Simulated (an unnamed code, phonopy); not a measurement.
# TePb (Fm-3m): phonons against volume, part 4 of 4

Wanted: mode Grüneisen parameters of TePb and a free-energy fit over volumes.

unnamed code; DFT LDA, scalar-relativistic, plane waves, PAW.

So far. Step 15 (Single point at a scaled cell, V/V0 1.05): The run ends at a pressure of -2.13 GPa. Step 16 (Phonons, V/V0 1.05): No mode is imaginary beyond numerical noise at the solved wavevectors. The highest zone-centre mode (no LO–TO term) moved by -55.0 % for a volume change of +5.0 %.

## Step 17: Mode Grüneisen parameters

This step: DFT LDA, scalar-relativistic, plane waves, PAW (phonopy 4.10.0).

Numbers from this step:

| Quantity | Value |
| --- | --- |
| share of modes with a negative Grüneisen parameter | 0.048 |

Mean Grüneisen, by row:

```
T (K)  heat-capacity-weighted mean  root mean square
   50                        1.818             2.141
  100                        1.899             2.193
  200                        1.919             2.204
  300                        1.922             2.206
  500                        1.924             2.206
  800                        1.925             2.207
```

Table of mean mode Grueneisen parameter by wavenumber:

```
wavenumber (cm⁻¹)  mean mode Grueneisen parameter
              2.0                               -
              6.0                               -
             10.0                               -
             14.0                            1.21
             18.0                           0.123
             22.0                           0.685
             26.0                           0.656
             30.0                           0.276
             34.0                           0.393
             38.0                           0.735
             42.0                            1.35
             46.0                            1.73
             50.1                            1.79
             54.1                             2.3
             58.1                            1.96
             62.1                            1.74
             66.1                            1.97
             70.1                             2.2
             74.1                            2.61
             78.1                            2.84
             82.1                            3.31
             86.1                            3.06
             90.1                            2.85
             94.1                            2.45
             98.1                            2.07
            102.1                            1.86
            106.1                            1.66
            110.1                            1.52
            114.1                            1.41
            118.1                            1.41
```

Volume series, by row:

| V/V0 | V (Å³/atom) | pressure (GPa) | E - E0 (meV/atom) | gap (eV) | zero-point energy (meV/atom) | lowest on the path (cm⁻¹) | highest at Gamma without the LO-TO term (cm⁻¹) |
| --- | --- | --- | --- | --- | --- | --- | --- |
| 0.97 | 31.48 | 1.59 | 4.702 | 0.498 | 14.18 | 0 | 58.05 |
| 0.985 | 31.97 | 0.762 | 1.145 | 0.535 | 13.75 | 0 | 52.51 |
| 1 | 32.46 | 0 | 0 | 0.57 | 13.33 | 0 | 46.65 |
| 1.015 | 32.95 | -0.701 | 1.08 | 0.602 | 12.91 | 0 | 40.3 |
| 1.03 | 33.43 | -1.347 | 4.203 | 0.633 | 12.49 | 0 | 33.16 |
| 1.05 | 34.08 | -2.128 | 11.27 | 0.671 | 11.93 | 0 | 21 |

Optical frequency at Gamma without the LO-TO term, mode 4 against V/V0:

```csv
V/V0,"optical frequency at Gamma without the LO-TO term, mode 4 (cm⁻¹)"
0.9700,58.0
0.9850,52.5
1.0000,46.6
1.0150,40.3
1.0300,33.2
1.0500,21
```

Grüneisen at points, by row:

```
point  branch  frequency (cm⁻¹)  mode Grüneisen parameter
    Γ       4              46.6                      8.68
    Γ       6             113.7                      1.44
    X       1              25.1                     -0.17
    X       3              34.4                     -0.25
    X       4              76.8                      4.18
    X       6              84.6                      3.67
    U       1              40.2                      1.85
    U       3                55                      0.93
    U       4              82.6                      3.72
    U       5              89.9                      2.69
    U       6             103.8                      2.18
    K       1              40.2                      1.85
    K       3                55                      0.93
    K       4              82.6                      3.72
    K       5              89.9                      2.69
    K       6             103.8                      2.18
    L       1              59.4                      2.34
    L       3                93                      1.33
    L       4             100.4                      1.77
    L       6             109.3                      1.47
    W       1              33.9                     -0.37
    W       3              68.1                      1.95
    W       4              82.6                      3.81
    W       6             100.2                      1.68
```

## Step 18: Quasi-harmonic fit by phonopy

This step gave:

```
volume expansion coefficient at 300 K : 61.75 1e-6/K
isothermal bulk modulus at 300 K      : 41.88 GPa
C_P at 300 K                          : 25.66 J/mol-atom/K
Grüneisen parameter at 300 K          : 2.083
```

Energy (each curve on its own zero) against volume; values in meV/atom:

```csv
volume (Å³/atom),static,F at 0 K,F at 300 K,F at 900 K
31.48,4.7,5.78,10.5,21.9
31.97,1.14,1.8,4.84,12.1
32.46,0,0.23,1.48,4.41
32.95,1.08,0.89,0.24,-1.41
33.43,4.2,3.6,0.9,-5.59
34.08,11.3,10.1,4.43,-9.07
```

Phonopy-qha, vinet fit of F(V) at each temperature; no electronic free energy. Qha vinet, by row:

| T (K) | fitted volume (Å³/atom) | alpha_V (1e-6/K) | B_T (GPa) | C_P (J/mol-atom/K) | Grueneisen |
| --- | --- | --- | --- | --- | --- |
| 75 | 32.61 | 43.06 | 47.15 | 21.37 | 1.887 |
| 100 | 32.65 | 47.94 | 46.62 | 23.02 | 1.938 |
| 125 | 32.69 | 50.81 | 46.08 | 23.86 | 1.965 |
| 150 | 32.73 | 52.86 | 45.53 | 24.37 | 1.985 |
| 175 | 32.77 | 54.53 | 44.96 | 24.71 | 2.002 |
| 200 | 32.82 | 56.03 | 44.37 | 24.96 | 2.018 |
| 225 | 32.87 | 57.46 | 43.77 | 25.17 | 2.034 |
| 250 | 32.91 | 58.87 | 43.16 | 25.35 | 2.05 |
| 275 | 32.96 | 60.29 | 42.53 | 25.51 | 2.066 |
| 300 | 33.01 | 61.75 | 41.88 | 25.66 | 2.083 |
| 325 | 33.06 | 63.26 | 41.22 | 25.81 | 2.1 |
| 350 | 33.12 | 64.85 | 40.55 | 25.96 | 2.118 |
| 375 | 33.17 | 66.52 | 39.85 | 26.12 | 2.137 |
| 400 | 33.23 | 68.29 | 39.14 | 26.28 | 2.157 |
| 425 | 33.28 | 70.17 | 38.41 | 26.44 | 2.177 |
| 450 | 33.34 | 72.16 | 37.67 | 26.62 | 2.198 |
| 475 | 33.41 | 74.3 | 36.91 | 26.8 | 2.22 |
| 500 | 33.47 | 76.58 | 36.12 | 27 | 2.243 |
| 525 | 33.53 | 79.04 | 35.32 | 27.21 | 2.268 |
| 550 | 33.6 | 81.68 | 34.5 | 27.44 | 2.293 |
| 575 | 33.67 | 84.54 | 33.66 | 27.69 | 2.32 |

The volume expansion coefficient, phonopy-qha, Vinet by temperature:

```csv
temperature (K),"volume expansion coefficient, phonopy-qha, Vinet (1e-6/K)"
75,43.1
100,47.9
125,50.8
150,52.9
175,54.5
200,56.0
225,57.5
250,58.9
275,60.3
300,61.8
325,63.3
350,64.8
375,66.5
400,68.3
425,70.2
450,72.2
475,74.3
500,76.6
525,79.0
550,81.7
575,84.5
```

The fit gives a volume expansion of 61.8 × 10⁻⁶/K at 300 K.

## Step 19: Summary of results

```
volume expansion coefficient at 300 K  : 61.75 1e-6/K
isothermal bulk modulus at 300 K       : 41.88 GPa
C_P at 300 K                           : 25.66 J/mol-atom/K
Grüneisen parameter at 300 K           : 2.083
mean mode Grüneisen parameter at 300 K : 1.92
```

**Reading.** Near room temperature TePb expands by 61.8 × 10⁻⁶/K in volume by LDA, with C_P = 25.7 J/(mol K) per mole of atoms and B_T = 41.9 GPa. The table stops at 575 K because beyond it the fitted volume comes within 1 % of the largest computed cell, where the fit loses its support. C_P at room temperature is 103 % of the classical 3R an atom. The heat-capacity-weighted Grüneisen parameter goes from 1.82 at 50 K to 1.93 at 800 K; 5 % of the modes stiffen on expansion. Weighting γ by the density of states and each mode's heat capacity at 300 K, modes below 40 cm⁻¹ give about 5 % of the sum of γC that drives the expansion, those up to 80 cm⁻¹ 38 % and the rest 57 %. Among the labelled points γ is largest for branch 4 at Γ (46.6 cm⁻¹, 8.7) and most negative for branch 1 at W (33.9 cm⁻¹, -0.37). The log warns that the k-mesh is coarse for the response calculation and asks for a check on a denser one. The PAW files were made for PBE and are used here under another functional, for which the program regenerates the frozen cores.

Computed beside measured:

| quantity | measured | LDA |
| --- | --- | --- |
| lattice constant a (Å) | 6.4397 | 6.380 (-0.9 %) |

Measured values from arxiv:1709.02863 (2017).

**Verdict.** The lattice constant a is off by -0.9 %: fair agreement. The grades are ours: good and fair within 0.7 and 1.5 % for the lattice constant a. Zero-point motion and thermal expansion (measured at up to 125 K) are not in the computed lattice constants.

Measured cost of this study's runs, whether or not they are used above (unnamed code, LDA, TePb, 2 atoms, cutoff 420 eV), all on 4 threads of Arm Neoverse V2, shared host:

| run | k-mesh | q-mesh | runs | wall time |
| --- | --- | --- | --- | --- |
| SCF | 6×6×6 | – | 1 | 0.93 s |
| cell relaxation | 8×8×8 | – | 1 | 2.3 s |
| cell relaxation | 10×10×10 | – | 1 | 2.7 s |
| cell relaxation | 12×12×12 | – | 1 | 4.7 s |
| DFPT phonons | 12×12×12 | 4×4×4 | 6 | 6.6 to 8.1 min each |
| SCF | 12×12×12 | – | 5 | 1.1 to 1.3 s each |

[Logs are printed without paths, hosts, clocks, repeated set-up lines and the standing remarks that a program may print on its own settings, such as how far it seeks lower states.]

[Hosts, paths, dates, database ids (printed as entryN), source tags and the programs' standing remarks are cut or masked in the printed files.]

[A step with changed settings may run another functional than the one named; its input shows which.]

[Pressures of single members of a volume series are the stress at the run's cutoff; with an incomplete basis they can lie off −dE/dV of the same runs, and they are not shown converged.]
